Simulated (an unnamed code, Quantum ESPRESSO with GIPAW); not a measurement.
# Solid-state NMR of CaSO4·2H2O by GIPAW, part 2 of 2

Aim: the magnetic shielding tensor of every site in CaSO4·2H2O and the field gradients at its nuclei.

What was measured: 43Ca quadrupolar coupling 1.28 MHz, 43Ca asymmetry η_Q 0.6, 43Ca isotropic shift -19.1 ppm and 43Ca span 43 ppm, in “Calcium-43 chemical shift and electric field gradient tensor interplay: a sensitive probe of structure, polymorphism, and hydration” (2014; doi:10.1039/c4cp01180e). Shifts are on the scales named with the reference lines below. Signs of C_Q are not measured.

Quantum ESPRESSO with GIPAW; PBEsol.

So far. Step 3 (Magnetic response): In this run the largest span is that of O(2) (site symmetry 1), with principal values 12.1, 27.2 and 129.2 ppm. On O(2) the most shielded direction lies 5° off its short bond to S: a field along the bond can't mix the bonding orbital with those across it, so the paramagnetic term is smallest there.

## Step 4: Field gradients

Level of this step: DFT, PBEsol, plane-wave PAW, default files, scalar-relativistic, field gradients (unnamed code).

43Ca, 2H, 17O and 33S have a quadrupole moment, which couples to the field gradient and broadens the lines. The gradient is a property of the ground-state density and needs no response; it is taken from a second code that counts the whole PAW charge. C_Q = eQV_zz/h, with Q = -0.0408 barn for 43Ca, 0.00285783 barn for 2H, -0.02558 barn for 17O, -0.0694 barn for 33S.

This step: DFT, PBEsol, plane-wave PAW, default files (PAW set soft_2), scalar-relativistic, field gradients (unnamed code), on the same atoms.

Input file input.yaml:

```yaml
crystal:
  lattice:
    - [3.143445, -7.60655, 0.0]
    - [3.143445, 7.60655, 0.0]
    - [-2.3179982381, 0.0, 5.1853906105]
  atoms:
    - { symbol: Ca, position: [0.1683640792, 0.8316359208, 0.75] }
    - { symbol: Ca, position: [0.8316359208, 0.1683640792, 0.25] }
    - { symbol: S, position: [0.6707681258, 0.3292318742, 0.75] }
    - { symbol: S, position: [0.3292318742, 0.6707681258, 0.25] }
    - { symbol: O, position: [0.2763811729, 0.1392460236, 0.0799173391] }
    - { symbol: O, position: [0.8607539764, 0.7236188271, 0.4200826609] }
    - { symbol: O, position: [0.7236188271, 0.8607539764, 0.9200826609] }
    - { symbol: O, position: [0.1392460236, 0.2763811729, 0.5799173391] }
    - { symbol: O, position: [0.639001926, 0.1863217111, 0.9082459755] }
    - { symbol: O, position: [0.8136782889, 0.360998074, 0.5917540245] }
    - { symbol: O, position: [0.360998074, 0.8136782889, 0.0917540245] }
    - { symbol: O, position: [0.1863217111, 0.639001926, 0.4082459755] }
    - { symbol: O, position: [0.4132322826, 0.1833294825, 0.5822800929] }
    - { symbol: O, position: [0.8166705175, 0.5867677174, 0.9177199071] }
    - { symbol: O, position: [0.5867677174, 0.8166705175, 0.4177199071] }
    - { symbol: O, position: [0.1833294825, 0.4132322826, 0.0822800929] }
    - { symbol: H, position: [0.2473490728, 0.2371542227, 0.0875893825] }
    - { symbol: H, position: [0.7628457773, 0.7526509272, 0.4124106175] }
    - { symbol: H, position: [0.7526509272, 0.7628457773, 0.9124106175] }
    - { symbol: H, position: [0.2371542227, 0.2473490728, 0.5875893825] }
    - { symbol: H, position: [0.3424657442, 0.165779138, 0.2607276217] }
    - { symbol: H, position: [0.834220862, 0.6575342558, 0.2392723783] }
    - { symbol: H, position: [0.6575342558, 0.834220862, 0.7392723783] }
    - { symbol: H, position: [0.165779138, 0.3424657442, 0.7607276217] }
kpoints:
  mp_grid: { grid: [3, 3, 4] }
scf:
  occupations: { method: fixed }
hamiltonian:
  xc: pbesol
  pseudopotentials: { kind: paw, frozen_core: stored }
output:
  forces: false
  stress: false
  efg:
    quadrupole_moments_barn: { Ca: -0.0408, S: -0.0694, O: -0.02558, H: 0.00285783 }
```

On the command line:

```
$ dft run input.yaml --threads 4 --pin off --max-ram 16384MiB --backend cpu --events-out ev --progress --plain --runs-dir out
```

The program printed:

```text
[... set-up, SCF cycles and energies left out ...]
--- PAW observables at the nuclei: V_zz in 10²¹ V/m², potentials from the cell's mean, atoms counted from 1 ---
  atom   1  Ca V_zz =    -1.476697   η = 0.9112   by run symmetry: allowed   C_q = +1.4568 MHz
  atom   2  Ca V_zz =    -1.476697   η = 0.9112   by run symmetry: allowed   C_q = +1.4568 MHz
  atom   3  S  V_zz =    +0.292424   η = 0.7527   by run symmetry: allowed   C_q = -0.4907 MHz
  atom   4  S  V_zz =    +0.292424   η = 0.7527   by run symmetry: allowed   C_q = -0.4907 MHz
  atom   5  O  V_zz =   -14.602608   η = 0.7261   by run symmetry: allowed   C_q = +9.0320 MHz
  atom   6  O  V_zz =   -14.602608   η = 0.7261   by run symmetry: allowed   C_q = +9.0320 MHz
  atom   7  O  V_zz =   -14.602608   η = 0.7261   by run symmetry: allowed   C_q = +9.0320 MHz
  atom   8  O  V_zz =   -14.602608   η = 0.7261   by run symmetry: allowed   C_q = +9.0320 MHz
  atom   9  O  V_zz =   +13.584928   η = 0.0962   by run symmetry: allowed   C_q = -8.4026 MHz
  atom  10  O  V_zz =   +13.584928   η = 0.0962   by run symmetry: allowed   C_q = -8.4026 MHz
  atom  11  O  V_zz =   +13.584928   η = 0.0962   by run symmetry: allowed   C_q = -8.4026 MHz
  atom  12  O  V_zz =   +13.584928   η = 0.0962   by run symmetry: allowed   C_q = -8.4026 MHz
  atom  13  O  V_zz =   +13.534978   η = 0.0621   by run symmetry: allowed   C_q = -8.3717 MHz
  atom  14  O  V_zz =   +13.534978   η = 0.0621   by run symmetry: allowed   C_q = -8.3717 MHz
  atom  15  O  V_zz =   +13.534978   η = 0.0621   by run symmetry: allowed   C_q = -8.3717 MHz
  atom  16  O  V_zz =   +13.534978   η = 0.0621   by run symmetry: allowed   C_q = -8.3717 MHz
  atom  17  H  V_zz =    +3.516878   η = 0.1366   by run symmetry: allowed   C_q = +0.2430 MHz
  atom  18  H  V_zz =    +3.516878   η = 0.1366   by run symmetry: allowed   C_q = +0.2430 MHz
  atom  19  H  V_zz =    +3.516878   η = 0.1366   by run symmetry: allowed   C_q = +0.2430 MHz
  atom  20  H  V_zz =    +3.516878   η = 0.1366   by run symmetry: allowed   C_q = +0.2430 MHz
  atom  21  H  V_zz =    +3.269689   η = 0.1457   by run symmetry: allowed   C_q = +0.2259 MHz
  atom  22  H  V_zz =    +3.269689   η = 0.1457   by run symmetry: allowed   C_q = +0.2259 MHz
  atom  23  H  V_zz =    +3.269689   η = 0.1457   by run symmetry: allowed   C_q = +0.2259 MHz
  atom  24  H  V_zz =    +3.269689   η = 0.1457   by run symmetry: allowed   C_q = +0.2259 MHz
[the lines on potentials at the nuclei are left out]
```

Elapsed: 6.1 s, on 4 threads of Arm Neoverse V1, shared host; peak memory 0.81 GiB; 18 s of CPU time.

Among nuclei of half-integer spin the second-order effect is largest for 17O on O(1) (spin 5/2, C_Q 9.03 MHz): at 9.4 T it moves the centre of gravity of the MAS line by -195 ppm from δ_iso, and by a quarter of that at twice the field, by δ_Q = −(3/40)(C_Q/ν0)²(1 + η²/3)[I(I+1) − 3/4]/[I²(2I−1)²] × 10⁶ ppm with ν0 = 54.3 MHz.

## Step 5: Sites, surroundings and shifts

A shielding is counted from the bare nucleus and a shift from a reference compound, with the opposite sign. A fitted line does better than one reference, as its slope takes up part of the functional's error. For ¹H and ⁷Li, with little paramagnetic shielding, slope and scatter come mostly from geometry, vibration and the shape term.

Shifts follow from reference lines fitted to measured solids with this functional and these files. 1H: δ = (29.71 − σ) / 1.204, zero at TMS, fitted to 11 measured values, from Ca(BH4)2, Ca(OH)2, CsH2PO4, LiBH4, LiH, MgH2, NaH, NaOH and NH4H2PO4, with a scatter of 0.61 ppm r.m.s., with σ taken with the shape term of a sphere (7.7 ppm here); 43Ca: δ = (1115 − σ) / 1.210, zero at aqueous Ca2+, fitted to 4 measured values, from CaCl2, CaCrO4, Ca(OH)2 and CaO, with a scatter of 6.7 ppm r.m.s. (this compound left out), with σ taken with the shape term of a sphere (7.7 ppm here). Kinds of site that fitted badly were split off after the misses were seen, so the scatter is that of the points kept.

Covalently bonded atoms count as neighbours within 1.18 times the sum of their radii. Otherwise a cation's neighbours lie within 1.2 times its shortest bond (1.3 for large cations, each anion's radius taken off where they differ), and an anion's are the cations that count it.

```
site  atom no.  atoms in cell                       surroundings     bonds (Å)  δ_iso (ppm)  C_Q (MHz)   η_Q
  Ca         1              2                               CaO8  2.35 to 2.56          -22       1.46  0.91
   S         3              2                                SO4  1.49 to 1.50            -      -0.49  0.75
O(1)         5              4                water; 3 neighbours  0.99 to 2.35            -       9.03  0.73
O(2)         9              4    non-bridging on S; 3 neighbours  1.49 to 2.53            -      -8.40  0.10
O(3)        13              4                  non-bridging on S  1.50 to 2.56            -      -8.37  0.06
H(1)        17              4  bound to O, H bond to O at 1.86 Å         0.987         3.94      0.243  0.14
H(2)        21              4  bound to O, H bond to O at 1.78 Å         0.993         4.96      0.226  0.15
```

By surroundings the O shieldings are non-bridging on S: 56.2 to 60.5; water: 245.6 ppm. The 2 H sites spread over 1.22 ppm in shielding, from H(2) (least shielded) to H(1).

Simulated spectrum: 43Ca fast MAS, 7.05 T (20.2 MHz), central transition to second order, lines broadened by 3 ppm; rigid lattice, with dipolar and J couplings and satellite transitions left out.

δ (ppm), intensity and a bar:
```
     -8.4       0.00 
    -10.4       0.00 
    -12.4       0.00 
    -14.4       0.00 
    -16.3       0.01 
    -18.3       0.01 
    -20.3       0.04 #
    -22.1       0.17 #####
    -24.1       0.29 #########
    -26.1       0.33 ##########
    -28.0       0.36 ###########
    -30.0       0.39 ############
    -32.0       0.44 #############
    -34.0       0.51 ###############
    -35.8       0.61 ##################
    -37.8       0.81 ########################
    -39.8       1.00 ##############################
    -40.0       1.00 ##############################
    -41.7       0.86 ##########################
    -43.7       0.50 ###############
    -45.7       0.33 ##########
    -47.6       0.28 ########
    -49.6       0.25 ########
    -51.6       0.23 #######
    -53.6       0.21 ######
    -55.4       0.19 ######
    -57.4       0.15 #####
    -59.4       0.06 ##
    -61.3       0.01 
    -63.3       0.00 
    -65.3       0.00 
    -67.1       0.00 
    -69.2       0.00 
    -71.2       0.00 
    -73.0       0.00
```

Most prominent maxima (ppm: height): -40.0: 1.00.

Simulated spectrum: 1H MAS at 25 kHz, 20 T (851.5 MHz), lines broadened by 0.5 ppm; rigid lattice, with dipolar and J couplings left out. Lines over 1.5 % of the strongest (ppm: area): 34.32: 0.02, 33.30: 0.02, 4.96: 1.00, 3.94: 1.00, -24.40: 0.02. Spinning sidebands lie 29.4 ppm apart.

At this broadening the 2 isotropic lines are resolved; in a real sample the residual dipolar coupling among these abundant spins may hide that.

## Step 6: Against experiment

```
                       quantity  site  measured  calculated  difference
43Ca quadrupolar coupling (MHz)    Ca      1.28        1.46       +0.18
          43Ca asymmetry η_Q ()    Ca       0.6        0.91       +0.31
     43Ca isotropic shift (ppm)    Ca     -19.1       -21.8        -2.7
                43Ca span (ppm)    Ca        43        48.9        +5.9
```

## Step 7: What came out

```
43Ca shift                       : -22 ppm
43Ca size of C_Q                 : 1.46 MHz
1H shift                         : 4.96, 3.94 ppm
2H size of C_Q                   : 0.226, 0.243 MHz
17O shielding without shape term : 56.2, 60.5, 245.6 ppm
17O size of C_Q                  : 8.40, 8.37, 9.03 MHz
33S shielding without shape term : 104.3 ppm
33S size of C_Q                  : 0.49 MHz
```

43Ca has one site (CaO8), with isotropic shift -22 ppm and C_Q 1.46 MHz. 1H has 2 sites, in the ratio 1:1: H(2) (bound to O, H bond to O at 1.78 Å) at a shift of 4.96 and H(1) (bound to O, H bond to O at 1.86 Å) at a shift of 3.94 ppm. Verdict on the shifts: 43Ca good, missed by 2.8 ppm at most, within the scatter of its line. The couplings are off by up to 13.9 %. The cause was not traced; the calculation is for static atoms, and field gradients are sensitive to small errors of the structure. No sound run at another cutoff or mesh is at hand, so convergence rests on the f-sum rule and on experience with these files. Semilocal functionals place the empty 3d states of Ca too low, which is known to deshield neighbouring O too much. Hydrogen's values are less sure: spans of ¹H carry errors of some ppm on PAW files, the bulk susceptibility matters on its narrow scale, and it is treated as a fixed classical nucleus at 0 K. In PBE checks against another PAW code, field gradients made this way came out (cores as stored) 4 to 9 % larger on O (three silicas and corundum) and 6 % smaller on Al (corundum alone). Groups such as H2O often reorient fast at room temperature, which averages anisotropies and couplings that this rigid-lattice calculation keeps whole. This build of gipaw.x prints that it is not audited and that its numbers are no references by themselves. It also reports spline_ps as false although the input sets it; why was not traced. The field gradients use PAW files made for PBE.

[Banner, clock, file and message-heading lines were taken out of the pw.x and gipaw.x logs.]

[Logs are printed without paths, hosts, clocks, repeated set-up lines and the standing remarks that a program may print on its own settings, such as how far it seeks lower states.]

[Hosts, paths, dates, database ids (printed as entryN), source tags and the programs' standing remarks are cut or masked in the printed files.]

[Where no reference line passes its bar on scatter, no shift is given, so a measured shift of this compound may stand uncompared.]

[This study's Quantum ESPRESSO runs used a patched development version (8.0dev).]
